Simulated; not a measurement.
# Lattice dynamics of SiO2 (Stishovite, P4_2/mnm)

How does SiO2 (Stishovite, P4_2/mnm) vibrate, and is this structure a minimum?

Main program and level: unnamed code; DFT LDA, scalar-relativistic, plane waves, PAW; PAW set soft_1.

This is a report of a sequence of runs, with most program output left out.

### Step 1. The starting structure

Symmetry: P4_2/mnm, No. 136, tetragonal system. The conventional cell has a = 4.177 Å, b = 4.177 Å, c = 2.665 Å, α = 90.00°, β = 90.00°, γ = 90.00°. Nearest to Si lie 6 O at 1.76 to 1.81 Å. Nearest to O lie 3 Si at 1.76 to 1.81 Å. Farther neighbours and most contacts between anions are not listed.

As a file:

```cif
data_structure
_symmetry_space_group_name_H-M 'P4_2/mnm'
_symmetry_Int_Tables_number 136
_cell_length_a 4.1773
_cell_length_b 4.1773
_cell_length_c 2.6652
_cell_angle_alpha 90.000
_cell_angle_beta 90.000
_cell_angle_gamma 90.000
_cell_volume 46.51
loop_
_atom_site_label
_atom_site_type_symbol
_atom_site_symmetry_multiplicity
_atom_site_Wyckoff_symbol
_atom_site_fract_x
_atom_site_fract_y
_atom_site_fract_z
_atom_site_occupancy
Si1 Si 2 a 0.00000 0.00000 0.00000 1
O1 O 4 f 0.30590 0.30590 0.00000 1
```

### Step 2. Relaxation

The cell and atoms are relaxed, since residual forces and stress would shift the frequencies.

File input.yaml:

```yaml
crystal:
  lattice:
    - [4.1773, 0.0, 0.0]
    - [0.0, 4.1773, 0.0]
    - [0.0, 0.0, 2.6652]
  atoms:
    - { symbol: Si, position: [0.0, 0.0, 0.0] }
    - { symbol: Si, position: [0.5, 0.5, 0.5] }
    - { symbol: O, position: [0.3059, 0.3059, 0.0] }
    - { symbol: O, position: [0.1941, 0.8059, 0.5] }
    - { symbol: O, position: [0.6941, 0.6941, 0.0] }
    - { symbol: O, position: [0.8059, 0.1941, 0.5] }
kpoints:
  mp_grid: { grid: [6, 6, 8] }
hamiltonian:
  xc: lda
  pseudopotentials: { kind: paw, paw: { folder: soft_1 }, xc_functional: pbe }
scf:
  occupations: { method: gaussian, width: 0.02 }
output:
  forces: true
  stress: true
  eigenvalues: true
relax:
  adjacent_minimum: "off"
  f_tol: 0.005
  max_steps: 80
  cell: { stress_tol: 0.05 }
```

On the command line:

```sh
$ dft run input.yaml --threads 4 --pin off --max-ram 15360MiB --backend cpu --events-out ev --progress --plain --runs-dir out
```

Wall time 5.5 s (4 threads of Arm Neoverse V2, shared host); peak memory 0.34 GiB; 20 s of CPU time.

Relaxation path:

| step | energy less that of the first step (eV) | largest force component (eV/Å) | pressure (GPa) | volume (Å³) |
| --- | --- | --- | --- | --- |
| 1 | 0.0000 | 0.0283 | -3.66 | 46.51 |
| 2 | -0.0056 | 0.0101 | -2.02 | 46.27 |
| 3 | -0.0093 | 0.0198 | 0.05 | 45.97 |
| 4 | -0.0094 | 0.0078 | -0.03 | 45.96 |
| 5 | -0.0094 | 0.0000 | 0.00 | 45.96 |
| 6* | -0.0067 | 0.0000 | -0.11 | 45.96 |
| 7 | -0.0068 | 0.0001 | 0.00 | 45.94 |
| 8* | -0.0067 | 0.0001 | 0.00 | 45.94 |

Relaxation steps marked * repeat the geometry before them on a plane-wave basis chosen anew for their cell, so energy and pressure can jump there.

The run keeps the 16 symmetry operations that it works with, so distortions that break them were not tested.

```csv
"conventional cell, symmetrised",before,after,change
a (Å),4.177,4.155,-0.5 %
b (Å),4.177,4.155,-0.5 %
c (Å),2.665,2.661,-0.1 %
volume (Å³/atom),7.75,7.66,-1.2 %
```

A gap read on the k-mesh alone can miss the band edges.

This step gave:

- pressure: -0.003125 GPa
- gap on the k-mesh: 5.816 eV
- volume per atom: 7.657 Å³
- direct gap on mesh: 5.816 eV

In this step the volume went from 7.75 to 7.66 Å³/atom.

### Step 3. Tight relaxation

Phonons need a cell at rest on their own settings, so the relaxation is repeated with tight tolerances on forces and stress, using the mesh and the filling of the phonon run that follows.

input.yaml, the sections that differ from step 2:

```yaml
crystal:
  lattice:
    - [4.1549487316, 0.0, 0.0]
    - [0.0, 4.1549487316, 0.0]
    - [0.0, 0.0, 2.6613598964]
  atoms:
    - { symbol: Si, position: [0.0, 0.0, 0.0] }
    - { symbol: Si, position: [0.5, 0.5, 0.5] }
    - { symbol: O, position: [0.3055705743, 0.3055705743, 0.0] }
    - { symbol: O, position: [0.1944294257, 0.8055705743, 0.5] }
    - { symbol: O, position: [0.6944294257, 0.6944294257, 0.0] }
    - { symbol: O, position: [0.8055705743, 0.1944294257, 0.5] }
scf:
  occupations: { method: fixed }
relax:
  adjacent_minimum: "off"
  f_tol: 0.001
  max_steps: 60
  cell: { stress_tol: 0.01 }
# kpoints, hamiltonian, output: as in step 2
```

It took 1.6 s on 4 threads; peak memory 0.33 GiB.

Little changed from the start: no atom moved by 0.005 Å and no cell edge by 0.1 %.

Numbers from this step:

| Property | Result |
| --- | --- |
| pressure | -0.003152 GPa |

The largest force component left is 0.074 meV/Å and the pressure is -0.003 GPa, within the tolerances set. The cell now holds 7.66 Å³/atom.

### Step 4. Zone-centre response

The zone centre comes first: it holds the modes that light can see, as far as symmetry allows. No field response is asked.

Changes to input.yaml since step 3:

```diff
@@ -20,9 +20,4 @@
 output:
-  forces: true
-  stress: true
   eigenvalues: true
-relax:
-  adjacent_minimum: "off"
-  f_tol: 0.001
-  max_steps: 60
-  cell: { stress_tol: 0.01 }
+phonons:
+  method: dfpt
```

It took 9.7 s on 4 threads; peak memory 0.59 GiB.

Numbers from this step:

```
sum-rule residual before enforcement                    : 2.80e-5 eV/Å²
point group                                             : 4/mmm
highest optical mode at the zone centre (no LO-TO term) : 947.2 cm⁻¹
lowest optical zone-centre mode                         : 218.5 cm⁻¹
```

Without the LO-TO term. Patterns of degenerate modes are one choice out of their space. The modes at Γ (shares of kinetic energy by element, %):

```
mode  frequency (cm⁻¹)  symmetry  Si %  O %
   1               0.0  acoustic    47   53
   2               0.0  acoustic    47   53
   3               0.0  acoustic    47   53
   4             218.5       B1g     0  100
   5             383.6       B1u    81   19
   6             465.6        Eu    43   57
   7             465.6        Eu    43   57
   8             583.8        Eg     0  100
   9             583.8        Eg     0  100
  10             585.8        Eu    63   37
  11             585.8        Eu    63   37
  12             589.1       A2g     0  100
  13             658.1       A2u    53   47
  14             753.3       A1g     0  100
  15             757.8       B1u    19   81
  16             822.8        Eu    47   53
  17             822.8        Eu    47   53
  18             947.2       B2g     0  100
```

Displacements in mode 4 (218.5 cm⁻¹), the largest set to 1:
```
Si1  0.00  0.00  0.00
Si2  0.00  0.00  0.00
O3  -1.00  1.00  0.00
O4   1.00  1.00  0.00
O5   1.00 -1.00  0.00
O6  -1.00 -1.00  0.00
```

Displacements in mode 8 (583.8 cm⁻¹), the largest set to 1:
```
Si1  0.00  0.00  0.00
Si2  0.00  0.00  0.00
O3   0.00  0.00 -1.00
O4   0.00  0.00 -0.17
O5   0.00  0.00  1.00
O6   0.00  0.00  0.17
```

Before it was imposed, the acoustic sum rule was missed by 2.8e-5 eV/Å². Small misses are needed for a sound result but don't prove that mesh and cutoff are converged. The lowest optical mode is real, 218 cm⁻¹.

### Step 5. The dispersion

Stability and thermal properties need the whole zone. Linear response on a 2×2×4 q mesh gives force constants as far as a supercell of that size would.

Changes to input.yaml since step 4:

```diff
@@ -23 +23,9 @@
   method: dfpt
+  qmesh: [2, 2, 4]
+  temperatures: { t_max: 1000, t_step: 50 }
+  qpath:
+    path:
+      - [[0.0, 0.0, 0.0], [0.0, 0.5, 0.0], [0.5, 0.5, 0.0], [0.0, 0.0, 0.0], [0.0, 0.0, 0.5], [0.0, 0.5, 0.5], [0.5, 0.5, 0.5], [0.0, 0.0, 0.5]]
+      - [[0.0, 0.5, 0.0], [0.0, 0.5, 0.5]]
+      - [[0.5, 0.5, 0.0], [0.5, 0.5, 0.5]]
+    npoints: 10
```

Run time: 1.7 min. Hardware: 4 threads; peak memory 0.7 GiB; 6.6 min of CPU time.

Numbers from this step:

```
lowest frequency on the path                            : 0 cm⁻¹
highest frequency on the path or at a solved wavevector : 1050 cm⁻¹
mean frequency                                          : 582.8 cm⁻¹
Debye temperature (second moment)                       : 1150 K
logarithmic mean frequency                              : 541.4 cm⁻¹
lowest mode on the q mesh (acoustic modes at Γ apart)   : 218.5 cm⁻¹
zero-point energy per atom                              : 108.4 meV
heat capacity at 300 K                                  : 13.80 J/(mol atoms K)
vibrational entropy at 300 K                            : 8.226 J/(mol atoms K)
```

Frequencies (cm⁻¹) solved at each irreducible wavevector; negative means imaginary. Frequencies by wavevector, by row:

| q in reciprocal lattice units | star | mode 1 | mode 2 | mode 3 | mode 4 | mode 16 | mode 17 | mode 18 |
| --- | --- | --- | --- | --- | --- | --- | --- | --- |
| 0 0 0 | 1 | 0 | 0 | 0 | 218.5 | 822.8 | 822.8 | 947.2 |
| 0 0 0.25 | 2 | 229.9 | 229.9 | 311.2 | 385.1 | 780.4 | 923.5 | 1009 |
| 0 0 -0.5 | 1 | 400.6 | 400.6 | 410.2 | 410.2 | 825.5 | 887.9 | 887.9 |
| 0 -0.5 0 | 2 | 271.8 | 271.8 | 276.6 | 276.6 | 807.2 | 995.3 | 995.3 |
| 0 -0.5 0.25 | 4 | 314.6 | 314.6 | 343.1 | 343.1 | 855.6 | 927 | 927 |
| 0 -0.5 -0.5 | 2 | 348.8 | 348.8 | 378.1 | 378.1 | 819.8 | 879.2 | 879.2 |
| -0.5 -0.5 0 | 1 | 242.1 | 242.1 | 302.8 | 302.8 | 873.1 | 910.2 | 910.2 |
| -0.5 -0.5 0.25 | 2 | 293.4 | 293.4 | 364.4 | 364.4 | 760.5 | 925.7 | 925.7 |
| -0.5 -0.5 -0.5 | 1 | 299.2 | 299.2 | 429.1 | 429.1 | 759.8 | 907.5 | 907.5 |

Interpolated from a 2×2×4 q mesh, rough between the solved points, with the LO-TO term (at Γ the limit along the path; where Γ stands inside the path, tables give the limit on arrival). The phonon branches at the labelled points (cm⁻¹):

```csv
point,branch 1,branch 2,branch 3,branch 4,branch 15,branch 16,branch 17,branch 18
Γ,0,0,0,218,758,823,947,1038
halfway,149,163,206,268,774,823,962,1026
X,272,272,277,277,807,807,995,995
halfway,273,273,288,288,834,834,962,962
M,242,242,303,303,873,873,910,910
halfway,152,203,313,319,794,847,946,1006
Γ,0,0,0,218,758,823,947,1038
halfway,230,230,311,385,760,780,924,1009
Z,401,401,410,410,826,826,888,888
halfway,375,375,392,392,846,846,875,875
R,349,349,378,378,820,820,879,879
halfway,326,326,404,404,798,798,897,897
A,299,299,429,429,760,760,908,908
halfway,347,358,360,424,814,830,886,894
Z,401,401,410,410,826,826,888,888
jump to X,272,272,277,277,807,807,995,995
halfway,315,315,343,343,856,856,927,927
R,349,349,378,378,820,820,879,879
jump to M,242,242,303,303,873,873,910,910
halfway,293,293,364,364,761,761,926,926
A,299,299,429,429,760,760,908,908
```

Tetrahedra on a 16×16×24 mesh, mean over bins of 10 cm-1. Interpolated from a 2×2×4 q mesh, rough between the solved points. Phonon density of states against wavenumber; read off at these points:

```
wavenumber (cm⁻¹)  phonon density of states (1/cm⁻¹/cell)
                5                                       0
               35                                  6.0e-5
               65                                  3.7e-4
               95                                  8.6e-4
              115                                 0.00131
              145                                 0.00217
              175                                 0.00336
              205                                 0.00504
              235                                 0.00831
              265                                  0.0137
              285                                  0.0159
              315                                  0.0251
              345                                  0.0346
              375                                  0.0238
              405                                  0.0167
              435                                  0.0501
              455                                  0.0426
              485                                  0.0321
              515                                  0.0185
              545                                  0.0197
              575                                  0.0355
              585                                  0.0372
              605                                  0.0213
              625                                  0.0214
              655                                  0.0322
              685                                  0.0322
              695                                  0.0347
              715                                  0.0302
              745                                  0.0195
              775                                  0.0146
              795                                  0.0169
              825                                  0.0343
              855                                  0.0152
              885                                  0.0142
              915                                  0.0189
              945                                  0.0186
              965                                  0.0109
              995                                 0.00622
             1025                                 0.00325
             1055                                       0
```

The partial phonon density of states has structure finer than the step of the table below, so its rows give means over 25 cm⁻¹, whole bins alone (the curve runs from -10 to 1090 cm⁻¹). Peaks (cm⁻¹: height): O 342.7: 0.0185, 439.6: 0.0342, 584.8: 0.0242, 709.3: 0.0234, 826.9: 0.0203, 923.7: 0.0178; Si 363.5: 0.0149, 460.3: 0.0152, 571.0: 0.0123, 695.5: 0.0098, 826.9: 0.00877, 951.4: 0.00326.

Phonopy on the run's constants, 13x13x21 mesh, Gaussian sigma 7.9 cm-1. Interpolated from a 2×2×4 q mesh, rough between the solved points. Partial phonon density of states against wavenumber; means over each step; values in 1/cm⁻¹/cell:

```
wavenumber (cm⁻¹)        O       Si
               25   1.3e-5   9.6e-6
               50   1.6e-4   1.4e-4
               75   2.5e-4   2.2e-4
              100   6.0e-4   5.4e-4
              125   7.8e-4   7.1e-4
              150  0.00124  0.00115
              175  0.00181  0.00174
              200  0.00229  0.00227
              225  0.00372  0.00356
              250  0.00563  0.00509
              275  0.00802  0.00665
              300   0.0113  0.00915
              325   0.0156   0.0127
              350   0.0166   0.0145
              375  0.00983   0.0133
              400  0.00800   0.0100
              425   0.0204   0.0105
              450   0.0307   0.0143
              475   0.0206   0.0132
              500   0.0152   0.0104
              525   0.0106  0.00761
              550   0.0133  0.00926
              575   0.0212   0.0112
              600   0.0210  0.00592
              625   0.0181  0.00415
              650   0.0205  0.00572
              675   0.0214  0.00820
              700   0.0232  0.00902
              725   0.0215  0.00675
              750   0.0148  0.00437
              775   0.0114  0.00372
              800   0.0132  0.00575
              825   0.0185  0.00796
              850   0.0120  0.00422
              875  0.00957  0.00152
              900   0.0150  0.00187
              925   0.0171  0.00284
              950   0.0129  0.00320
              975  0.00643  0.00289
             1000  0.00351  0.00228
             1025  0.00174  0.00136
             1050   2.5e-4   2.2e-4
             1075   1.3e-6   1.3e-6
```

Harmonic thermodynamic functions per atom, from the density of states. Interpolated from a 2×2×4 q mesh, rough between the solved points. Thermodynamic functions, by row:

| T (K) | F_vib (meV/atom) | S (J/mol-atom/K) | C_V (J/mol-atom/K) |
| --- | --- | --- | --- |
| 0 | 108.4 | 0 | 0 |
| 50 | 108.4 | 0.054 | 0.185 |
| 100 | 108.3 | 0.577 | 1.839 |
| 200 | 106.2 | 3.755 | 8.277 |
| 300 | 100 | 8.226 | 13.8 |
| 400 | 89.16 | 12.72 | 17.36 |
| 500 | 73.79 | 16.86 | 19.58 |
| 600 | 54.37 | 20.56 | 20.99 |
| 700 | 31.31 | 23.87 | 21.93 |
| 800 | 5.01 | 26.84 | 22.58 |
| 900 | -24.23 | 29.53 | 23.04 |
| 1000 | -56.12 | 31.98 | 23.38 |

Harmonic mean-square displacement, third of the trace. Interpolated from a 2×2×4 q mesh, rough between the solved points. Mean square displacements, by row:

```
T (K)  Si1 U_eq (Å²)  Si2 U_eq (Å²)  O3 U_eq (Å²)  O4 U_eq (Å²)  O5 U_eq (Å²)  O6 U_eq (Å²)
    0        0.00135        0.00135       0.00201       0.00201       0.00201       0.00201
  100        0.00142        0.00142       0.00207       0.00207       0.00207       0.00207
  300        0.00206        0.00206       0.00277       0.00277       0.00277       0.00277
  600        0.00348        0.00348       0.00447       0.00447       0.00447       0.00447
```

Symmetry leaves 9 wavevectors to solve. The lowest mode among them, the acoustic zeros apart, lies at Γ and is real, 218 cm⁻¹.

### Step 6. Summary of results

```json
{
  "space group after relaxation (within 0.01 Å)": "P4_2/mnm",
  "volume per atom": "7.66 Å³",
  "gap on the k-mesh": "5.82 eV",
  "highest optical mode at the zone centre (no LO-TO term)": "947 cm⁻¹",
  "lowest optical zone-centre mode": "218 cm⁻¹",
  "lowest mode on the q mesh (acoustic modes at Γ apart)": "218 cm⁻¹",
  "highest frequency on the path or at a solved wavevector": "1050 cm⁻¹",
  "zero-point energy per atom": "108 meV",
  "heat capacity at 300 K": "13.8 J/(mol atoms K)",
  "vibrational entropy at 300 K": "8.23 J/(mol atoms K)",
  "Debye temperature (second moment)": "1150 K",
  "imaginary modes on the 2×2×4 q mesh": "none"
}
```

What this shows: The structure is a minimum as far as tested: no mode is imaginary at the 9 irreducible wavevectors of the 2×2×4 mesh, and the softest away from the acoustic zeros lies at 218 cm⁻¹. Without the field, the optical modes at Γ span 218 to 947 cm⁻¹. The highest mode in this list at Γ, 947.2 cm⁻¹, is mostly motion of O (100 % of the kinetic energy). The q mesh stands for a supercell only 8.3 Å across, so branches between the solved wavevectors are rough. The program warns that the interpolation holds no quadrupole term, so branches close to Γ can be off in this crystal. The PAW files were made for PBE and serve the other functionals too. These are harmonic frequencies at zero temperature: anharmonic shifts, linewidths and thermal expansion are left out.

[Logs are printed without paths, hosts, clocks, repeated set-up lines and the standing remarks that a program may print on its own settings, such as how far it seeks lower states.]

[Hosts, paths, dates, database ids (printed as entryN), source tags and the programs' standing remarks are cut or masked in the printed files.]
